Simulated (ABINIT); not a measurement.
## BN: electron–phonon self-energy of the band edges in ABINIT

How far do phonons shift the band edges of BN, and how fast does the sum over wavevectors converge?

Program: ABINIT 10.8.3. Level of theory: DFT PBEsol, scalar-relativistic, plane waves, PseudoDojo norm-conserving pseudopotentials. Results are calculated unless marked as measured.

The database entry behind the starting cell differs from later determinations by our own check (about 0.3 % short, minor phase), so it need not match the best structure at ambient conditions.

### Step 1. Starting point

The structure is hexagonal, space group P6_3/mmc (No. 194). Conventional cell: a = 2.498 Å, b = 2.498 Å, c = 6.636 Å, α = 90.00°, β = 90.00°, γ = 120.00°. Nearest to B lie 3 N at 1.44 Å. Nearest to N lie 3 B at 1.44 Å. Farther neighbours and most contacts between anions are not listed.

Coordinates:

```cif
data_structure
_symmetry_space_group_name_H-M 'P6_3/mmc'
_symmetry_Int_Tables_number 194
_cell_length_a 2.4982
_cell_length_b 2.4982
_cell_length_c 6.6357
_cell_angle_alpha 90.000
_cell_angle_beta 90.000
_cell_angle_gamma 120.000
_cell_volume 35.87
loop_
_atom_site_label
_atom_site_type_symbol
_atom_site_symmetry_multiplicity
_atom_site_Wyckoff_symbol
_atom_site_fract_x
_atom_site_fract_y
_atom_site_fract_z
_atom_site_occupancy
B1 B 2 c 0.33333 0.66667 0.25000 1
N1 N 2 d 0.33333 0.66667 0.75000 1
```

### Step 2. Ground state

The ground state, with its potential written out for the Sternheimer part of the self-energy.

The input, gs.abi:

```
# ground state
tolvrs 1.0d-16
prtden 1
prtwf 1

# basis, mesh and filling
ecut 42.0
ngkpt 10 10 2
nshiftk 1
shiftk 0.0 0.0 0.0
istwfk *1
occopt 1
nband 8
nstep 100
diemac 9.0
prtebands 0
prtgsr 0

# cell and atoms
acell 4.720989394 4.720989386 12.53965565
rprim 
    1.0 0.0 0.0
    -0.5000000008 0.8660254033 0.0
    0.0 0.0 1.0
ntypat 2
znucl 5 7
natom 4
typat 1 1 2 2
xred 
    0.33333333 0.66666667 0.25
    0.66666667 0.33333333 0.75
    0.33333333 0.66666667 0.75
    0.66666667 0.33333333 0.25
pp_dirpath "./pseudo"
pseudos "B.upf, N.upf"

prtpot 1
```

Command:

```
> OMP_NUM_THREADS=1 mpirun -n 8 abinit gs.abi > gs.log
```

Numbers of over 12 decimals in the logs are rounded to 6 here.

The log of the run:

```text
- input  file    -> gs.abi
- output file    -> gs.abo
- root for input  files -> gsi
- root for output files -> gso

 Symmetries : space group P6_3/m m c (#194); Bravais hP (primitive hexag.)
================================================================================
 Values of the parameters that define the memory need of the present run
     intxc =       0    ionmov =       0      iscf =       7    lmnmax =       4
     lnmax =       4     mgfft =      75  mpssoang =       2    mqgrid =    3659
[...]
0.03000    0.06000    0.03000    0.03000
           xangst      7.8745134204E-11  1.4423595324E+00  1.6589249995E+00
[...]
xcart      1.4880673739E-10  2.7256644913E+00  3.1349139125E+00
[...]
xred      3.3333333333E-01  6.6666666667E-01  2.5000000000E-01
[...]
3.3333333333E-01  6.6666666667E-01  7.5000000000E-01
                       6.6666666667E-01  3.3333333333E-01  2.5000000000E-01
            znucl        5.00000    7.00000

================================================================================
[key lines of the parts left out:]
pressure_GPa:   2.5793E+00
```

The job ended after 12 s (8 MPI ranks of Intel Xeon Platinum 8259CL at 2.50GHz (Skylake/Cascade Lake), shared host; peak memory 0.09 GiB).

Numbers from this step:

```
free energy     : -727.6094 eV
volume per atom : 8.967 Å³
pressure        : 2.579 GPa
```

At 2.6 GPa the cell is away from the equilibrium volume of this level: left free, it would expand.

### Step 3. Linear response on the coarse mesh

Phonons and first-order potentials on the 5×5×2 mesh, with the field response for the long-range dipole terms.

The input, dfpt.abi:

```
ndtset 11

# common to the responses
getwfk_filepath "gso_WFK"
nqpt 1
kptopt 3
rfphon 1
rfatpol 1 4
rfdir 1 1 1
tolvrs 1.0d-08
prtpot 1
prtwf 0
prepgkk 0

# d/dk
qpt1 0.0 0.0 0.0
kptopt1 2
rfphon1 0
rfelfd1 2
iscf1 -3
tolvrs1 0.0
tolwfr1 1.0d-18
prtwf1 1
prtpot1 0

# zone centre: displacements and field
qpt2 0.0 0.0 0.0
kptopt2 2
rfelfd2 3
getddk2 1

# the other wavevectors
qpt3 0.2 0.0 0.0
qpt4 0.4 0.0 0.0
qpt5 0.2 0.2 0.0
qpt6 0.4 0.2 0.0
qpt7 0.0 0.0 0.5
qpt8 0.2 0.0 0.5
qpt9 0.4 0.0 0.5
qpt10 0.2 0.2 0.5
qpt11 0.4 0.2 0.5
getwfq_filepath3 "gso_WFK"
getwfq_filepath4 "gso_WFK"
getwfq_filepath5 "gso_WFK"
getwfq_filepath6 "gso_WFK"
getwfq_filepath7 "gso_WFK"
getwfq_filepath8 "gso_WFK"
getwfq_filepath9 "gso_WFK"
getwfq_filepath10 "gso_WFK"
getwfq_filepath11 "gso_WFK"

# basis, mesh and filling
ecut 42.0
ngkpt 10 10 2
nshiftk 1
shiftk 0.0 0.0 0.0
istwfk *1
occopt 1
nband 8
nstep 100
diemac 9.0
prtebands 0
prtgsr 0

# cell and atoms
acell 4.720989394 4.720989386 12.53965565
rprim 
    1.0 0.0 0.0
    -0.5000000008 0.8660254033 0.0
    0.0 0.0 1.0
ntypat 2
znucl 5 7
natom 4
typat 1 1 2 2
xred 
    0.33333333 0.66666667 0.25
    0.66666667 0.33333333 0.75
    0.33333333 0.66666667 0.75
    0.66666667 0.33333333 0.25
pp_dirpath "./pseudo"
pseudos "B.upf, N.upf"
```

Command:

```
> OMP_NUM_THREADS=1 mpirun -n 8 abinit dfpt.abi > dfpt.log
```

The log of the run:

```text
- input  file    -> dfpt.abi
- output file    -> dfpt.abo
- root for input  files -> dfpti
- root for output files -> dfpto

 DATASET    1 : space group P6_3/m m c (#194); Bravais hP (primitive hexag.)
================================================================================
 Values of the parameters that define the memory need for DATASET  1 (RF).
     intxc =       0      iscf =      -3    lmnmax =       4     lnmax =       4
     mgfft =      75  mpssoang =       2    mqgrid =    3659     natom =       4
[...]
[...]
                       outvars : Printing only first  50 k-points.
           xangst      7.8745134204E-11  1.4423595324E+00  1.6589249995E+00
[...]
xcart      1.4880673739E-10  2.7256644913E+00  3.1349139125E+00
[...]
xred      3.3333333333E-01  6.6666666667E-01  2.5000000000E-01
[...]
3.3333333333E-01  6.6666666667E-01  7.5000000000E-01
                       6.6666666667E-01  3.3333333333E-01  2.5000000000E-01
            znucl        5.00000    7.00000

================================================================================
```

Wall time 32 min (8 MPI ranks); peak memory 0.13 GiB.

ε∞:

```
4.76 0.00 0.00
0.00 4.76 0.00
0.00 0.00 2.74
```

The principal values of the ε∞ are 2.74, 4.76 and 4.76.

### Step 4. Bands for the sum, k-mesh 5×5×2

The sum over wavevectors needs wavefunctions at k + q, with a few empty bands.

The input, nscf5_18.abi:

```
# bands on the mesh of the sum
iscf -2
getden_filepath "gso_DEN"
tolwfr 1.0d-16
nbdbuf 4
prtwf 1

# basis, mesh and filling
ecut 42.0
ngkpt 5 5 2
nshiftk 1
shiftk 0.0 0.0 0.0
istwfk *1
occopt 1
nband 22
nstep 100
diemac 9.0
prtebands 0
prtgsr 0

# cell and atoms
acell 4.720989394 4.720989386 12.53965565
rprim 
    1.0 0.0 0.0
    -0.5000000008 0.8660254033 0.0
    0.0 0.0 1.0
ntypat 2
znucl 5 7
natom 4
typat 1 1 2 2
xred 
    0.33333333 0.66666667 0.25
    0.66666667 0.33333333 0.75
    0.33333333 0.66666667 0.75
    0.66666667 0.33333333 0.25
pp_dirpath "./pseudo"
pseudos "B.upf, N.upf"
```

Command:

```
> OMP_NUM_THREADS=1 mpirun -n 8 abinit nscf5_18.abi > nscf5_18.log
```

The log of the run:

```text
- input  file    -> nscf5_18.abi
- output file    -> nscf5_18.abo
- root for input  files -> nscf5_18i
- root for output files -> nscf5_18o

 Symmetries : space group P6_3/m m c (#194); Bravais hP (primitive hexag.)
================================================================================
 Values of the parameters that define the memory need of the present run
     intxc =       0    ionmov =       0      iscf =      -2    lmnmax =       4
     lnmax =       4     mgfft =      75  mpssoang =       2    mqgrid =    3659
[...]
0.12000    0.12000    0.12000    0.12000
           xangst      7.8745134204E-11  1.4423595324E+00  1.6589249995E+00
[...]
xcart      1.4880673739E-10  2.7256644913E+00  3.1349139125E+00
[...]
xred      3.3333333333E-01  6.6666666667E-01  2.5000000000E-01
[...]
3.3333333333E-01  6.6666666667E-01  7.5000000000E-01
                       6.6666666667E-01  3.3333333333E-01  2.5000000000E-01
            znucl        5.00000    7.00000

================================================================================
```

It took 8.2 s on 8 MPI ranks; peak memory 0.08 GiB.

Numbers from this step:

```
gap on the mesh of this run : 4.630 eV
```

### Step 5. Self-energy, k-mesh 5×5×2, fine mesh 5×5×2

The Fan–Migdal and Debye–Waller terms at the band edges. High empty bands enter by the Sternheimer equation, and the divergence of polar coupling at the zone centre is integrated analytically.

The input, eph_q5.abi:

```
# electron-phonon self-energy
optdriver 7
eph_task 4
getddb_filepath "merged_DDB"
getdvdb_filepath "merged_DVDB"
getwfk_filepath "nscf5_18o_WFK"
getpot_filepath "gso_POT"
ddb_ngqpt 5 5 2
eph_ngqpt_fine 5 5 2
eph_stern 1
eph_intmeth 1
zcut 0.01 eV
tmesh 0.0 100.0 9
gw_qprange 0
symsigma 1
eph_frohl_ntheta 12
nfreqsp 241
freqspmax 2.4 eV
prtphdos 0
mixprec 1
boxcutmin 1.1
tolwfr 1.0d-14

# basis, mesh and filling
ecut 42.0
ngkpt 5 5 2
nshiftk 1
shiftk 0.0 0.0 0.0
istwfk *1
occopt 1
nband 18
nstep 100
diemac 9.0
prtebands 0
prtgsr 0

# cell and atoms
acell 4.720989394 4.720989386 12.53965565
rprim 
    1.0 0.0 0.0
    -0.5000000008 0.8660254033 0.0
    0.0 0.0 1.0
ntypat 2
znucl 5 7
natom 4
typat 1 1 2 2
xred 
    0.33333333 0.66666667 0.25
    0.66666667 0.33333333 0.75
    0.33333333 0.66666667 0.75
    0.66666667 0.33333333 0.25
pp_dirpath "./pseudo"
pseudos "B.upf, N.upf"
```

The input, mrgddb.in:

```
merged_DDB
merged
10
dfpto_DS2_DDB
dfpto_DS3_DDB
dfpto_DS4_DDB
dfpto_DS5_DDB
dfpto_DS6_DDB
dfpto_DS7_DDB
dfpto_DS8_DDB
dfpto_DS9_DDB
dfpto_DS10_DDB
dfpto_DS11_DDB
```

The input, mrgdv.in:

```
merged_DVDB
merged
52
dfpto_DS2_POT1
dfpto_DS2_POT3
dfpto_DS2_POT7
dfpto_DS2_POT9
dfpto_DS3_POT1
dfpto_DS3_POT2
dfpto_DS3_POT3
dfpto_DS3_POT7
dfpto_DS3_POT8
dfpto_DS3_POT9
dfpto_DS4_POT1
dfpto_DS4_POT2
dfpto_DS4_POT3
dfpto_DS4_POT7
dfpto_DS4_POT8
dfpto_DS4_POT9
dfpto_DS5_POT1
dfpto_DS5_POT3
dfpto_DS5_POT7
dfpto_DS5_POT9
dfpto_DS6_POT1
dfpto_DS6_POT2
dfpto_DS6_POT3
dfpto_DS6_POT7
dfpto_DS6_POT8
dfpto_DS6_POT9
dfpto_DS7_POT1
dfpto_DS7_POT3
dfpto_DS7_POT7
dfpto_DS7_POT9
dfpto_DS8_POT1
dfpto_DS8_POT2
dfpto_DS8_POT3
dfpto_DS8_POT7
dfpto_DS8_POT8
dfpto_DS8_POT9
dfpto_DS9_POT1
dfpto_DS9_POT2
dfpto_DS9_POT3
dfpto_DS9_POT7
dfpto_DS9_POT8
dfpto_DS9_POT9
dfpto_DS10_POT1
dfpto_DS10_POT3
dfpto_DS10_POT7
dfpto_DS10_POT9
dfpto_DS11_POT1
dfpto_DS11_POT2
dfpto_DS11_POT3
dfpto_DS11_POT7
dfpto_DS11_POT8
dfpto_DS11_POT9
```

Command:

```
> OMP_NUM_THREADS=1 mpirun -n 8 abinit eph_q5.abi > eph_q5.log
```

The log of the run:

```text
- input  file    -> eph_q5.abi
- output file    -> eph_q5.abo
- root for input  files -> eph_q5i
- root for output files -> eph_q5o

 Symmetries : space group P6_3/m m c (#194); Bravais hP (primitive hexag.)
================================================================================
 Values of the parameters that define the memory need of the present run
     intxc =       0    ionmov =       0      iscf =       7    lmnmax =       4
     lnmax =       4     mgfft =      45  mpssoang =       2    mqgrid =    3659
[...]
typat      1  1  2  2
           xangst      7.8745134204E-11  1.4423595324E+00  1.6589249995E+00
[...]
xcart      1.4880673739E-10  2.7256644913E+00  3.1349139125E+00
[...]
xred      3.3333333333E-01  6.6666666667E-01  2.5000000000E-01
[...]
3.3333333333E-01  6.6666666667E-01  7.5000000000E-01
                       6.6666666667E-01  3.3333333333E-01  2.5000000000E-01
             zcut      3.67493222E-04 Hartree
            znucl        5.00000    7.00000

================================================================================
```

Wall time 18 s (8 MPI ranks); peak memory 0.1 GiB; 2.4 min of CPU time.

Bands 1 to 8 are filled; E_QP and Z are left blank where the level sits near a pole and the linearised equation fails. Self energy, by row:

| T (K) | k1 | k2 | k3 | band | E_KS (eV) | E_QP (eV) | E_QP - E_KS (eV) | Re Sigma(E_KS) (eV) | Im Sigma(E_KS) (eV) | Z | Fan-Migdal (eV) | Debye-Waller (eV) |
| --- | --- | --- | --- | --- | --- | --- | --- | --- | --- | --- | --- | --- |
| 0 | 0.4 | 0.2 | 0 | 8 | 2.714 | - | - | 0.195 | -0.003 | - | -4.695 | 4.89 |
| 0 | 0.4 | 0.2 | 0 | 9 | 7.343 | - | - | -0.183 | -0.003 | - | -1.749 | 1.565 |
| 300 | 0.4 | 0.2 | 0 | 8 | 2.714 | - | - | 0.242 | -0.004 | - | -14.56 | 14.8 |
| 300 | 0.4 | 0.2 | 0 | 9 | 7.343 | - | - | -0.229 | -0.007 | - | -4.593 | 4.365 |
| 600 | 0.4 | 0.2 | 0 | 8 | 2.714 | - | - | 0.315 | -0.005 | - | -27.86 | 28.18 |
| 600 | 0.4 | 0.2 | 0 | 9 | 7.343 | - | - | -0.298 | -0.015 | - | -8.42 | 8.122 |

Non-adiabatic Allen-Heine-Cardona theory, fixed cell. Table of shift of the fundamental gap, on the mass shell by temperature:

| temperature (K) | shift of the fundamental gap, on the mass shell (meV) |
| --- | --- |
| 0 | -378 |
| 100 | -402 |
| 200 | -433 |
| 300 | -471 |
| 400 | -514 |
| 500 | -561 |
| 600 | -613 |
| 700 | -667 |
| 800 | -726 |

### Step 6. The electron–phonon self-energy, k-mesh 10×10×4, fine mesh 10×10×4

A denser mesh for the sum, with the potentials interpolated from the coarse one.

eph_q10.abi, as its differences from eph_q5.abi of step 5:

```diff
@@ -5,6 +5,6 @@
 getdvdb_filepath "merged_DVDB"
-getwfk_filepath "nscf5_18o_WFK"
+getwfk_filepath "nscf10_18o_WFK"
 getpot_filepath "gso_POT"
 ddb_ngqpt 5 5 2
-eph_ngqpt_fine 5 5 2
+eph_ngqpt_fine 10 10 4
 eph_stern 1
@@ -25,3 +25,3 @@
 ecut 42.0
-ngkpt 5 5 2
+ngkpt 10 10 4
 nshiftk 1
```

Command:

```
> OMP_NUM_THREADS=1 mpirun -n 8 abinit eph_q10.abi > eph_q10.log
```

The log of the run:

```text
- input  file    -> eph_q10.abi
- output file    -> eph_q10.abo
- root for input  files -> eph_q10i
- root for output files -> eph_q10o

 Symmetries : space group P6_3/m m c (#194); Bravais hP (primitive hexag.)
================================================================================
 Values of the parameters that define the memory need of the present run
     intxc =       0    ionmov =       0      iscf =       7    lmnmax =       4
     lnmax =       4     mgfft =      45  mpssoang =       2    mqgrid =    3659
[...]
typat      1  1  2  2
           xangst      7.8745134204E-11  1.4423595324E+00  1.6589249995E+00
[...]
xcart      1.4880673739E-10  2.7256644913E+00  3.1349139125E+00
[...]
xred      3.3333333333E-01  6.6666666667E-01  2.5000000000E-01
[...]
3.3333333333E-01  6.6666666667E-01  7.5000000000E-01
                       6.6666666667E-01  3.3333333333E-01  2.5000000000E-01
             zcut      3.67493222E-04 Hartree
            znucl        5.00000    7.00000

================================================================================
```

The job ended after 80 s (8 MPI ranks; peak memory 0.12 GiB; 11 min of CPU time).

Bands 1 to 8 are filled; E_QP and Z are left blank where the level sits near a pole and the linearised equation fails. Self energy, by row:

| T (K) | k1 | k2 | k3 | band | E_KS (eV) | E_QP (eV) | E_QP - E_KS (eV) | Re Sigma(E_KS) (eV) | Im Sigma(E_KS) (eV) | Z | Fan-Migdal (eV) | Debye-Waller (eV) |
| --- | --- | --- | --- | --- | --- | --- | --- | --- | --- | --- | --- | --- |
| 0 | 0.3 | 0.3 | 0 | 8 | 2.841 | 2.962 | 0.121 | 0.145 | -0.002 | 0.834 | -4.983 | 5.128 |
| 0 | 0.3 | 0.3 | 0 | 9 | 7.591 | - | - | -0.143 | -0.1 | - | -1.981 | 1.837 |
| 300 | 0.3 | 0.3 | 0 | 8 | 2.841 | 2.997 | 0.156 | 0.167 | -0.004 | 0.935 | -18.09 | 18.26 |
| 300 | 0.3 | 0.3 | 0 | 9 | 7.591 | - | - | -0.084 | -0.126 | - | -6.462 | 6.378 |
| 600 | 0.3 | 0.3 | 0 | 8 | 2.841 | 3.037 | 0.196 | 0.208 | -0.008 | 0.944 | -34.85 | 35.06 |
| 600 | 0.3 | 0.3 | 0 | 9 | 7.591 | - | - | -0.036 | -0.162 | - | -12.11 | 12.07 |
| 0 | 0.5 | 0 | 0 | 8 | 2.36 | - | - | 0.148 | -0.015 | - | -4.677 | 4.825 |
| 0 | 0.5 | 0 | 0 | 9 | 7.004 | - | - | -0.13 | -0.002 | - | -1.519 | 1.389 |
| 300 | 0.5 | 0 | 0 | 8 | 2.36 | 2.532 | 0.172 | 0.188 | -0.02 | 0.917 | -16.98 | 17.17 |
| 300 | 0.5 | 0 | 0 | 9 | 7.004 | - | - | -0.156 | -0.007 | - | -4.983 | 4.827 |
| 600 | 0.5 | 0 | 0 | 8 | 2.36 | - | - | 0.256 | -0.037 | - | -32.71 | 32.96 |
| 600 | 0.5 | 0 | 0 | 9 | 7.004 | - | - | -0.189 | -0.021 | - | -9.328 | 9.139 |
| 0 | 0.4 | 0.2 | 0 | 8 | 2.714 | 2.859 | 0.145 | 0.197 | -0.018 | 0.736 | -4.844 | 5.041 |
| 0 | 0.4 | 0.2 | 0 | 9 | 7.343 | 7.2 | -0.144 | -0.162 | -0.014 | 0.884 | -1.796 | 1.634 |
| 300 | 0.4 | 0.2 | 0 | 8 | 2.714 | - | - | 0.228 | -0.02 | - | -17.72 | 17.95 |
| 300 | 0.4 | 0.2 | 0 | 9 | 7.343 | - | - | -0.286 | -0.158 | - | -5.958 | 5.672 |
| 600 | 0.4 | 0.2 | 0 | 8 | 2.714 | - | - | 0.276 | -0.029 | - | -34.18 | 34.46 |
| 600 | 0.4 | 0.2 | 0 | 9 | 7.343 | - | - | -0.437 | -0.325 | - | -11.17 | 10.73 |

Non-adiabatic Allen-Heine-Cardona theory, fixed cell. Table of shift of the fundamental gap, on the mass shell by temperature:

| temperature (K) | shift of the fundamental gap, on the mass shell (meV) |
| --- | --- |
| 0 | -275 |
| 100 | -287 |
| 200 | -304 |
| 300 | -323 |
| 400 | -345 |
| 500 | -370 |
| 600 | -397 |
| 700 | -426 |
| 800 | -456 |

On the mass shell the zero-point shift moves by +103 meV from the mesh before. The band edge has moved to another point of the mesh, so part of the change comes from another state.

(Part 1 of 3 ends here.)

[Launcher and loader lines and one remark on files are left out of these logs.]

[Logs are printed without paths, hosts, clocks, repeated set-up lines and the standing remarks that a program may print on its own settings, such as how far it seeks lower states.]

[Hosts, paths, dates, database ids (printed as entryN), source tags and the programs' standing remarks are cut or masked in the printed files.]
